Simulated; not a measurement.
# Se_O (−1) in a 54-atom cell of MgO (Fm-3m)

Wanted: the geometry of Se_O at charge −1 in MgO (Fm-3m), and the states that it brings. We take a cell of 54 host atoms with 1 O taken out and 1 Se put in.

Calculated with an electronic-structure code; plane-wave PAW DFT, r2SCAN; relaxation and single points of a defect supercell at fixed charge in a uniform background.

## (1) The structure

The cell holds 54 atoms: 27 Mg, 26 O and 1 Se. Its edges and angles: a = 8.925 Å, b = 8.925 Å, c = 8.925 Å, α = 60.0°, β = 60.0°, γ = 60.0°. It derives from MgO (space group Fm-3m). Nearest the centre at fractional (0.500, 0.500, 0.500): Se28 at 0.00 Å, Mg51 at 2.10 Å, Mg47 at 2.10 Å, Mg35 at 2.10 Å, Mg45 at 2.10 Å, Mg29 at 2.10 Å, Mg33 at 2.10 Å, O30 at 2.98 Å. The cell carries charge −1.

The host's dielectric constants go in as inputs: 3.24 for the electrons alone, 10.37 with the ions, from a response run on this crystal (DFPT, PBEsol) at that run's own cell.

The cell's shortest repeat is 8.9 Å.

The total moment is held at 1 μB.

## (2) Geometry, r2SCAN

Random displacements of about 0.05 Å break the site symmetry at the start, so that the relaxation can reach a distorted minimum if there is one. Forces are taken at one point at (¼, ¼, ¼). The cell holds 1 electron more than the neutral one, with a uniform background that keeps it neutral on the whole. The electron count is odd, so at least one spin is unpaired; this run locks the moment at 1 μB.

qm1_M1.relax/input.yaml reads:

```yaml
crystal:
  lattice:
    - [0.0, 6.31124291, 6.31124291]
    - [6.31124291, 0.0, 6.31124291]
    - [6.31124291, 6.31124291, 0.0]
  atoms:
    - { symbol: Mg, position: [0.0, 0.0, 0.0] }
    - { symbol: O, position: [0.16666667, 0.16666667, 0.16666667] }
    - { symbol: Mg, position: [0.0, 0.0, 0.33333333] }
    - { symbol: O, position: [0.16666667, 0.16666667, 0.5] }
    - { symbol: Mg, position: [0.0, 0.0, 0.66666667] }
    - { symbol: O, position: [0.16666667, 0.16666667, 0.83333333] }
    - { symbol: Mg, position: [0.0, 0.33333333, 0.0] }
    - { symbol: O, position: [0.16666667, 0.5, 0.16666667] }
    - { symbol: Mg, position: [0.0, 0.33333333, 0.33333333] }
    - { symbol: O, position: [0.16666667, 0.5, 0.5] }
    - { symbol: Mg, position: [0.0, 0.33333333, 0.66666667] }
    - { symbol: O, position: [0.16666667, 0.5, 0.83333333] }
    - { symbol: Mg, position: [0.0, 0.66666667, 0.0] }
    - { symbol: O, position: [0.16666667, 0.83333333, 0.16666667] }
    - { symbol: Mg, position: [0.0, 0.66666667, 0.33333333] }
    - { symbol: O, position: [0.16666667, 0.83333333, 0.5] }
    - { symbol: Mg, position: [0.0, 0.66666667, 0.66666667] }
    - { symbol: O, position: [0.16666667, 0.83333333, 0.83333333] }
    - { symbol: Mg, position: [0.33333333, 0.0, 0.0] }
    - { symbol: O, position: [0.5, 0.16666667, 0.16666667] }
    - { symbol: Mg, position: [0.33333333, 0.0, 0.33333333] }
    - { symbol: O, position: [0.5, 0.16666667, 0.5] }
    - { symbol: Mg, position: [0.33333333, 0.0, 0.66666667] }
    - { symbol: O, position: [0.5, 0.16666667, 0.83333333] }
    - { symbol: Mg, position: [0.33333333, 0.33333333, 0.0] }
    - { symbol: O, position: [0.5, 0.5, 0.16666667] }
    - { symbol: Mg, position: [0.33333333, 0.33333333, 0.33333333] }
    - { symbol: Se, position: [0.5, 0.5, 0.5] }
    - { symbol: Mg, position: [0.33333333, 0.33333333, 0.66666667] }
    - { symbol: O, position: [0.5, 0.5, 0.83333333] }
    - { symbol: Mg, position: [0.33333333, 0.66666667, 0.0] }
    - { symbol: O, position: [0.5, 0.83333333, 0.16666667] }
    - { symbol: Mg, position: [0.33333333, 0.66666667, 0.33333333] }
    - { symbol: O, position: [0.5, 0.83333333, 0.5] }
    - { symbol: Mg, position: [0.33333333, 0.66666667, 0.66666667] }
    - { symbol: O, position: [0.5, 0.83333333, 0.83333333] }
    - { symbol: Mg, position: [0.66666667, 0.0, 0.0] }
    - { symbol: O, position: [0.83333333, 0.16666667, 0.16666667] }
    - { symbol: Mg, position: [0.66666667, 0.0, 0.33333333] }
    - { symbol: O, position: [0.83333333, 0.16666667, 0.5] }
    - { symbol: Mg, position: [0.66666667, 0.0, 0.66666667] }
    - { symbol: O, position: [0.83333333, 0.16666667, 0.83333333] }
    - { symbol: Mg, position: [0.66666667, 0.33333333, 0.0] }
    - { symbol: O, position: [0.83333333, 0.5, 0.16666667] }
    - { symbol: Mg, position: [0.66666667, 0.33333333, 0.33333333] }
    - { symbol: O, position: [0.83333333, 0.5, 0.5] }
    - { symbol: Mg, position: [0.66666667, 0.33333333, 0.66666667] }
    - { symbol: O, position: [0.83333333, 0.5, 0.83333333] }
    - { symbol: Mg, position: [0.66666667, 0.66666667, 0.0] }
    - { symbol: O, position: [0.83333333, 0.83333333, 0.16666667] }
    - { symbol: Mg, position: [0.66666667, 0.66666667, 0.33333333] }
    - { symbol: O, position: [0.83333333, 0.83333333, 0.5] }
    - { symbol: Mg, position: [0.66666667, 0.66666667, 0.66666667] }
    - { symbol: O, position: [0.83333333, 0.83333333, 0.83333333] }
  host:
    repeats: [3, 3, 3]
    atoms:
      - { symbol: Mg, position: [0.0, 0.0, 0.0] }
      - { symbol: O, position: [0.5, 0.5, 0.5] }
total_charge: -1
basis:
  ecutwfc: 500
  xc_grid: 2
hamiltonian:
  xc: r2scan
  pseudopotentials: { kind: paw, paw: { folder: soft_1 } }
kpoints:
  mp_grid: { grid: [1, 1, 1], shift: [0.25, 0.25, 0.25] }
magnetization:
  spin_polarized: true
  initial_magnetization: 1
  spin_locking: { lock_magnetization: hard }
scf:
  occupations: { method: fixed }
  max_iter: 100
output:
  forces: true
  charged_corrections:
    epsilon: 3.24
    static_epsilon: 10.37
    defect_position: [0.5, 0.5, 0.5]
relax:
  f_tol: 0.02
  max_steps: 80
  random_displacement: { amplitude: 0.05, seed: 7937 }
checkpoint:
  write: "../qm1_M1.relax.run"
  compress: false
  write_wavefunctions: true
  write_every: 100000
```

Started as:

```console
> dft run input.yaml --threads 4 --pin off --max-ram 7536MiB --backend cpu --events-out ev --progress --plain --runs-dir out
```

Numbers of over 12 decimals in the logs are rounded to 6 here.

Output:

```text
[... repeated set-up lines and file paths are left out, and long positions are rounded to six places ...]
Warning: This run holds its total moment fixed (magnetization.spin_locking.lock_magnetization: hard) and mixes its density by anderson or broyden (scf.mixing.algorithm, typed or taken by auto). [...]
Engine: dft, aarch64-unknown-linux-gnu
Pseudopotentials: kind: paw
Pseudopotential: Mg, paw, valence charge 10, recommended cutoff 500 eV (meta_gga), soft_1/Mg.paw
Pseudopotential: O, paw, valence charge 6, recommended cutoff 500 eV (meta_gga), soft_1/O.paw
Pseudopotential: Se, paw, valence charge 16, recommended cutoff 500 eV (meta_gga), soft_1/Se.paw
Functional definition: r2SCAN
  parameter k0 = 0.174
  parameter k1 = 0.065
  parameter a1 = 4.9479
  exchange = r2scan_x(k0 = k0, k1 = k1, a1 = a1)
  correlation = r2scan_c
Crystal: 54 atoms, lattice volume = 502.776 Å³
Basis set: ecut = 500 eV, 12675 PW (Γ), exchange–correlation on 144×144×144 points (8 copies of the dense FFT grid, shifted against one another)
Bands: 276, of which v1, the nominal top of the filled ones, is band 222 counted from 1 (221 counted from 0)
Symmetry: 1 space group operations
k-points: 1
Non-local potential: Mg, projectors of the file, l = 0: 3, l = 1: 2, l = 2: 1
Non-local potential: O, projectors of the file, l = 0: 2, l = 1: 2, l = 2: 1
Non-local potential: Se, projectors of the file, l = 0: 2, l = 1: 2, l = 2: 3, l = 3: 1
PAW form: soft (Blöchl's): semilocal exchange-correlation on the pseudo side does not see the compensation charge
PAW frozen core: Mg, regenerated for the run's functional (the file was generated under x = pbe(κ = 0.804, μ = 0.219515), c = pbe(β = 0.066725))
PAW frozen core: O, regenerated for the run's functional (the file was generated under x = pbe(κ = 0.804, μ = 0.219515), c = pbe(β = 0.066725))
PAW frozen core: Se, regenerated for the run's functional (the file was generated under x = pbe(κ = 0.804, μ = 0.219515), c = pbe(β = 0.066725))
PAW one-centre angular grid: Mg, 302 points (default); XC on 224 Gauss nodes
PAW one-centre angular grid: O, 302 points (default); XC on 160 Gauss nodes
PAW one-centre angular grid: Se, 590 points (default); XC on 160 Gauss nodes
Initial density: superposition of atomic densities (chi_scale 0.1, normalization cell, long waves kept (reshape's long-wave potential 0.36 eV rms))
Starting moments: Σ|m| = 1 μB on 54 of 54 sites
Initial wavefunctions: pseudopotential atomic-orbital guess
Functional: x = r2scan, c = r2scan; τ floored in thin density (d = 2e-4 eV/Å³)
SCF iter   1: F=—  HF=-72329.900981 eV  |F-HF|=—  |Δ(HF+E_count)|=         —  Δρ=3.88e-2 (↑3.51e-2 ↓3.88e-2)  dr2=1.71e1  dr2_τ=4.57e-1  dr2_m=2.14e-2  M=1.000 μB ∫|m|=1.001 μB  β_m=1.20  ethr=3.10e-3  ⟨swp⟩=5.0  Hψ=1598  notcnv=0  defer=102
preconditioner: auto → Resta (q_TF=auto, 2.671 Å⁻¹)  ε∞=3.1  [insulator: Δε(μ)=0.926 eV  Ē_g=16.836 eV  n_scr=168 (ndim 8)  ℏωp=24.4 eV  f_vac=0.000  ε∞_Penn≈3.1]
spin=Collinear: Resta preconditioning applied to the charge; magnetization (m = ρ↑ − ρ↓) channel mixes plain (no charge-response kernel on spin).
SCF iter   2: F=—  HF=-72335.530799 eV  |F-HF|=—  |Δ(HF+E_count)|=    5.63e0  Δρ=2.61e-2 (↑2.61e-2 ↓2.56e-2)  dr2=9.04e0  dr2_τ=7.84e-2  dr2_m=8.57e-4  M=1.000 μB ∫|m|=1.036 μB  β_m=1.20  ethr=3.10e-3  ⟨swp⟩=2.0  Hψ=764  notcnv=0  defer=102  κ⁻¹=1.0e0(r=1)
SCF iter   3: F=—  HF=-72338.745369 eV  |F-HF|=—  |Δ(HF+E_count)|=    3.21e0  Δρ=8.79e-3 (↑8.25e-3 ↓8.79e-3)  dr2=1.12e0  dr2_τ=1.90e-2  dr2_m=3.75e-3  M=1.000 μB ∫|m|=1.038 μB  β_m=1.20  ethr=2.04e-3  ⟨swp⟩=3.5  Hψ=913  notcnv=0  defer=100  κ⁻¹=9.9e-2(r=2)
SCF iter   4: F=—  HF=-72339.578282 eV  |F-HF|=—  |Δ(HF+E_count)|=   8.33e-1  Δρ=4.18e-3 (↑3.79e-3 ↓4.18e-3)  dr2=1.45e-1  dr2_τ=2.53e-3  dr2_m=1.06e-3  M=1.000 μB ∫|m|=1.033 μB  β_m=1.20  ethr=2.54e-4  ⟨swp⟩=3.5  Hψ=987  notcnv=0  defer=104  κ⁻¹=8.4e-3(r=3)
SCF iter   5: F=—  HF=-72339.612105 eV  |F-HF|=—  |Δ(HF+E_count)|=   3.38e-2  Δρ=1.91e-3 (↑1.91e-3 ↓1.68e-3)  dr2=2.93e-2  dr2_τ=5.33e-4  dr2_m=9.15e-4  M=1.000 μB ∫|m|=1.028 μB  β_m=1.20  ethr=3.27e-5  ⟨swp⟩=2.0  Hψ=900  notcnv=0  defer=105  κ⁻¹=3.2e-3(r=4)
SCF iter   6: F=—  HF=-72339.633000 eV  |F-HF|=—  |Δ(HF+E_count)|=   2.09e-2  Δρ=6.11e-4 (↑6.11e-4 ↓5.79e-4)  dr2=3.69e-3  dr2_τ=7.54e-5  dr2_m=4.63e-5  M=1.000 μB ∫|m|=1.028 μB  β_m=1.20  ethr=6.61e-6  ⟨swp⟩=2.0  Hψ=899  notcnv=0  defer=105  κ⁻¹=4.5e-4(r=5)
SCF iter   7: F=—  HF=-72339.636408 eV  |F-HF|=—  |Δ(HF+E_count)|=   3.41e-3  Δρ=2.73e-4 (↑2.73e-4 ↓2.73e-4)  dr2=6.96e-4  dr2_τ=1.59e-5  dr2_m=8.78e-7  M=1.000 μB ∫|m|=1.028 μB  β_m=1.20  ethr=8.33e-7  ⟨swp⟩=2.0  Hψ=945  notcnv=0  defer=105  κ⁻¹=3.7e-5(r=6)
SCF iter   8: F=—  HF=-72339.637268 eV  |F-HF|=—  |Δ(HF+E_count)|=   8.60e-4  Δρ=1.22e-4 (↑1.22e-4 ↓1.19e-4)  dr2=1.45e-4  dr2_τ=3.28e-6  dr2_m=2.78e-7  M=1.000 μB ∫|m|=1.027 μB  β_m=1.20  ethr=1.57e-7  ⟨swp⟩=2.0  Hψ=899  notcnv=0  defer=105  κ⁻¹=1.0e-5(r=7)
SCF iter   9: F=—  HF=-72339.637382 eV  |F-HF|=—  |Δ(HF+E_count)|=   1.14e-4  Δρ=3.47e-5 (↑3.37e-5 ↓3.47e-5)  dr2=9.92e-6  dr2_τ=2.29e-7  dr2_m=8.84e-8  M=1.000 μB ∫|m|=1.027 μB  β_m=1.20  ethr=3.27e-8  ⟨swp⟩=2.0  Hψ=899  notcnv=0  defer=105  κ⁻¹=8.4e-7(r=8)
SCF iter  10: F=-72339.637396 eV  HF=-72339.637391 eV  |F-HF|=5.20e-6  |Δ(HF+E_count)|=   9.06e-6  Δρ=2.30e-5 (↑2.30e-5 ↓2.22e-5)  dr2=4.10e-6  dr2_τ=8.84e-8  dr2_m=1.37e-8  M=1.000 μB ∫|m|=1.027 μB  ethr=2.24e-9  ⟨swp⟩=3.0  Hψ=1444  notcnv=0
SCF 1 converged in 10 iterations: F = -72339.637396 eV  dr2 = 4.10e-6
  greatest PAW one-centre occupation: 1.000 electrons in one spin orbital (limit 2), on the Mg atom at site 34 (counted from 0), in its partial waves of l = 0
relax step   1: F+E_penalty+E_count = -72339.63739630 eV  Δ(F+E_penalty+E_count) = +0.000e0 eV  max|allowed force component| = 7.251e0 eV/Å  Δτ_max = 0.0000 Å  (10 SCF iters, dr2 threshold 1.00e-5 eV, accepted)
[... the SCF cycles and remarks between the steps are left out from here to the last step ...]
relax step   2: F+E_penalty+E_count = -72343.02657703 eV  Δ(F+E_penalty+E_count) = -3.389e0 eV  max|allowed force component| = 1.125e0 eV/Å  Δτ_max = 0.1799 Å  (7 SCF iters, dr2 threshold 1.00e-4 eV, accepted)
relax step   3: F+E_penalty+E_count = -72343.45791484 eV  Δ(F+E_penalty+E_count) = -4.313e-1 eV  max|allowed force component| = 1.440e-1 eV/Å  Δτ_max = 0.0657 Å  (7 SCF iters, dr2 threshold 7.91e-5 eV, accepted)
relax step   4: F+E_penalty+E_count = -72343.47007120 eV  Δ(F+E_penalty+E_count) = -1.216e-2 eV  max|allowed force component| = 1.792e-2 eV/Å  Δτ_max = 0.0121 Å  (7 SCF iters, dr2 threshold 1.30e-6 eV, accepted)
relax step   5: F+E_penalty+E_count = -72343.47007121 eV  Δ(F+E_penalty+E_count) = -1.400e-8 eV  max|allowed force component| = 1.791e-2 eV/Å  Δτ_max = 0.0000 Å  (2 SCF iters, accepted)
relax step   6: F+E_penalty+E_count = -72343.46548438 eV  Δ(F+E_penalty+E_count) = +4.587e-3 eV  max|allowed force component| = 7.083e-2 eV/Å  Δτ_max = 0.0105 Å  (8 SCF iters, rejected (line search))
Initial density: read from a saved state, or passed on in memory by an earlier SCF of this step, an earlier step, the calling program or the single point that the run made first
iter 1 solved again at ethr=5.38e-9 eV; its pass at ethr=3.10e-3 eV (dr2=2.38e-5 eV) is discarded
SCF iter   1: F=—  HF=-72343.470071 eV  |F-HF|=—  |Δ(HF+E_count)|=         —  Δρ=2.38e-6 (↑2.31e-6 ↓2.38e-6)  dr2=6.71e-8  dr2_τ=1.47e-9  dr2_m=1.18e-10  M=1.000 μB ∫|m|=1.028 μB  β_m=1.20  ethr=5.38e-9  ⟨swp⟩=4.0  Hψ=3572  notcnv=0  defer=104
SCF iter   2: F=-72343.470071 eV  HF=-72343.470071 eV  |F-HF|=3.30e-8  |Δ(HF+E_count)|=   2.69e-8  Δρ=1.78e-6 (↑1.78e-6 ↓1.76e-6)  dr2=4.01e-8  dr2_τ=8.30e-10  dr2_m=6.11e-12  M=1.000 μB ∫|m|=1.028 μB  ethr=1.52e-11  ⟨swp⟩=4.0  Hψ=1673  notcnv=0
SCF 7 converged in 2 iterations: F = -72343.470071 eV  dr2 = 4.01e-8
relax step   7: F+E_penalty+E_count = -72343.47007122 eV  Δ(F+E_penalty+E_count) = -5.151e-9 eV  max|allowed force component| = 1.792e-2 eV/Å  Δτ_max = 0.0000 Å  (2 SCF iters, accepted)
NSCF: frozen V_eff on 1 k-points
the search or the solves at the SCF's close may have found levels that the self-consistency loop had missed (the run counts none). By its estimate they hold under 1e-12 electrons; where the run keeps them, the occupations were computed again with them
the band table was solved once a step of the walk had ended and its energy, with any forces and stress, was formed, with the checks that follow a solve (2347 applications of the Hamiltonian). They found nothing against the state; [...]
iter 1 solved again at ethr=9.08e-12 eV; its pass at ethr=3.10e-3 eV (dr2=4.02e-8 eV) is discarded
SCF iter   1: F=—  HF=-72343.470071 eV  |F-HF|=—  |Δ(HF+E_count)|=         —  Δρ=1.78e-6 (↑1.78e-6 ↓1.76e-6)  dr2=4.01e-8  dr2_τ=8.29e-10  dr2_m=6.06e-12  M=1.000 μB ∫|m|=1.028 μB  β_m=1.20  ethr=9.08e-12  ⟨swp⟩=1.0  Hψ=1536  notcnv=0
SCF iter   2: F=-72343.470071 eV  HF=-72343.470071 eV  |F-HF|=2.01e-8  |Δ(HF+E_count)|=   1.55e-8  Δρ=1.36e-6 (↑1.36e-6 ↓1.36e-6)  dr2=2.45e-8  dr2_τ=4.79e-10  dr2_m=3.25e-13  M=1.000 μB ∫|m|=1.028 μB  ethr=9.04e-12  ⟨swp⟩=2.0  Hψ=1003  notcnv=0
SCF 8 converged in 2 iterations: F = -72343.470071 eV  dr2 = 2.45e-8
NSCF: frozen V_eff on 1 k-points
the band table was solved once a step of the walk had ended and its energy, with any forces and stress, was formed, with the checks that follow a solve (1596 applications of the Hamiltonian). They found nothing against the state; [...]
SCF converged after 2 iterations
Stability not checked: this state was not tested for a lower state beside it, because the mixer in use, unlike msr1, does not test its closes by its own steps (another_mixer; see scf.mixing.algorithm and scf.lower_state_search)
Magnetization: 1.0000 μB (222.0000 up, 221.0000 down)
Absolute magnetization: 1.0274 μB (∫|ρ↑−ρ↓|, with the PAW one-centre terms)
Spin contamination: 0.0002 ħ² per cell (⟨S²⟩ above its minimum at these occupations)
Per-site moments (μB) at R_I (Å): [(0.00494834, 0.849420), (0.011099, 0.866419), (0.00565107, 0.849419), [... 51 left out ...]
Free energy (F): -72343.470071 eV
Harris-Foulkes:  -72343.470071 eV  (|F-HF|=2.01e-8)
Internal energy: -72343.470071 eV  (E = F + TS)
E sigma→0 (E₀):  -72343.470071 eV
Fermi energy:    14.269112 (↑ 14.269112, ↓ 9.014996) eV
--- Per-component energies (eV) ---
  E_band       = -8615.080868
  E_kinetic    = 6592.834826
  E_local      = -47438.489350  (includes V_loc(G=0)·N_el)
  E_nonlocal   = 6256.581512
  E_hartree    = 16259.845378
  E_xc         = -2696.982112
  E_vxc        = -3864.823040  (∫ρ·V_xc dr)
  E_paw        = -14639.878524  (= ΣΔE_a)
  E_vpaw       = -2924.937040  (= ΣTr[D̂ρ^β])
  E_aug_tail   = 0.007128  (compensation charges beyond the density's cutoff)
  E_vtau       = 244.052283  (kinetic-family band-sum trace: ∫τ·v_τ [+ j·A + Jᵃ·Aᵃ] dr)
  E_ewald      = -36674.086083
  E_core_change = -3.302847  (= ΣΔE_core)
  E_smearing   = -0.000000  (= −TS)
  E_closure    = 0.000000  (closes the sum)
  E_deformation_potential = -18.782160  (in the stress; not in F)
  Σ components = -72343.470071   (vs F -72343.470071, Δ=0.00e0)
--- Forces (eV/Å), atoms counted from 1 ---
  atom   1  Mg     0.00006124    -0.00002838     0.00058302
  atom   2  O     -0.00640054    -0.00311402    -0.00509833
  [... 9 atoms left out ...]
  atom  12  O      0.01089683     0.00103716    -0.01169271
  [... 15 atoms left out ...]
  atom  28  Se    -0.00084086     0.00017961    -0.00044700
  atom  29  Mg     0.00206805     0.00102054     0.01440983
  atom  30  O      0.00719238     0.00753091     0.00189000
  [... 1 atom left out ...]
  atom  32  O      0.00003452    -0.01644215     0.01670102
  atom  33  Mg     0.00218263     0.01195206    -0.00199478
  [... 1 atom left out ...]
  atom  35  Mg    -0.01206295    -0.00065391    -0.00389054
  [... 9 atoms left out ...]
  atom  45  Mg     0.01180129     0.00171168    -0.00052757
  [... 1 atom left out ...]
  atom  47  Mg     0.00146605    -0.01160267    -0.00353390
  [... 3 atoms left out ...]
  atom  51  Mg     0.00092917    -0.00119292    -0.00875553
  [... 3 atoms left out ...]
  max |Σ_I F_I| component: 4.86e-2 eV/Å
--- Charged-cell corrections in eV (Makov–Payne, q = -1.000 e, ε = 10.370) ---
  F (periodic)     = -72343.470071  (uncorrected; the corrections below are reported, never added to it)
  E_corr1          = +0.252188  (monopole, q²α_M/2εL)
  F Makov-Payne    = -72343.217883  (F + E_corr1; no measured alignment; for a localised charge, not one spread in a band: unchecked)
  no potential alignment in this run, which stands beside a crystal: run the host's input off dft write-host-input, and read the two finished runs by dft place-levels (neither reads a slab, a wire or a sheet, whose cell leaves a vacuum)
--- Band table (eV) ---
  k-point 0 ↑: bands = ["-66.9131", "-66.9123", "-66.9121", "-66.9119", [... 268 left out ...] "21.5607", "21.5608", "21.7576", "21.7702"]
  k-point 0 ↓: bands = ["-66.9094", "-66.9087", "-66.9085", "-66.9082", [... 268 left out ...] "21.6409", "21.6411", "21.8347", "21.8349"]
--- Relaxed structure (7 steps of the walk, 6 accepted, 0 SCFs on fresh bases) ---
  F+E_penalty+E_count = -72343.47007122 eV   max|allowed force component| = 1.792e-2 eV/Å
  atoms:
    - { symbol: Mg, position: [0.000834, -0.002144, 0.001127] }
    - { symbol: O, position: [0.167240, 0.164296, 0.167547] }
    [... 9 atoms left out ...]
    - { symbol: O, position: [0.161845, 0.497873, 0.840113] }
    [... 15 atoms left out ...]
    - { symbol: Se, position: [0.500781, 0.497853, 0.501186] }
    - { symbol: Mg, position: [0.317826, 0.314874, 0.684131] }
    - { symbol: O, position: [0.500851, 0.497895, 0.840066] }
    [... 1 atom left out ...]
    - { symbol: O, position: [0.500840, 0.836757, 0.162229] }
    - { symbol: Mg, position: [0.317915, 0.680898, 0.318101] }
    [... 1 atom left out ...]
    - { symbol: Mg, position: [0.317877, 0.680923, 0.684055] }
    [... 9 atoms left out ...]
    - { symbol: Mg, position: [0.683820, 0.314947, 0.318113] }
    [... 1 atom left out ...]
    - { symbol: Mg, position: [0.683870, 0.314910, 0.684044] }
    [... 3 atoms left out ...]
    - { symbol: Mg, position: [0.683795, 0.680816, 0.318152] }
    [... 3 atoms left out ...]
```

Wall time 3.1 min (4 threads of Arm Neoverse V1, shared host); peak memory 2.5 GiB.

Step by step:

```tsv
step	energy less that of the first step (eV)	largest force component (eV/Å)
1	0.0000	7.2510
2	-3.3892	1.1250
3	-3.8205	0.1440
4	-3.8327	0.0179
5	-3.8327	0.0179
6	-3.8281	0.0708
7	-3.8327	0.0179
```

Relaxation step 6 was tried and not accepted.

The atoms that moved most (Å, from the sites as typed, ahead of the random displacement, the mean shift of all atoms taken out):

```tsv
atom	dx	dy	dz	length
Mg29	0.000	0.000	-0.206	0.206
Mg35	0.206	0.000	0.001	0.206
Mg47	0.000	0.206	0.000	0.206
Mg33	0.000	-0.206	0.001	0.206
Mg45	-0.206	0.000	0.000	0.206
Mg51	0.000	0.000	0.206	0.206
O12	0.036	0.000	-0.036	0.050
O24	0.000	0.036	-0.036	0.050
```

The largest force component ends at 0.0179 eV/Å, within the tolerance of 0.02 eV/Å. The energy fell by 3.83 eV, counted from the randomly displaced start.

Neighbours of Se28 at the end:

```tsv
atom	distance (Å)
Mg29	2.310
Mg35	2.310
Mg47	2.310
Mg33	2.310
Mg51	2.310
Mg45	2.310
O32	3.025
O12	3.025
O10	3.025
O40	3.025
O24	3.025
O30	3.025
O22	3.025
O26	3.025
O16	3.025
O44	3.025
```

[end of part 1 of 2]

[Logs are printed without paths, hosts, clocks, repeated set-up lines and the standing remarks that a program may print on its own settings, such as how far it seeks lower states.]

[Hosts, paths, dates, database ids (printed as entryN), source tags and the programs' standing remarks are cut or masked in the printed files.]

[A defect's name tells the site on which it was built; relaxed atoms can leave that site.]

[For some hosts the program warned that the k-mesh of the response run may be too coarse for force constants and the static dielectric constant; such warnings are not shown here.]
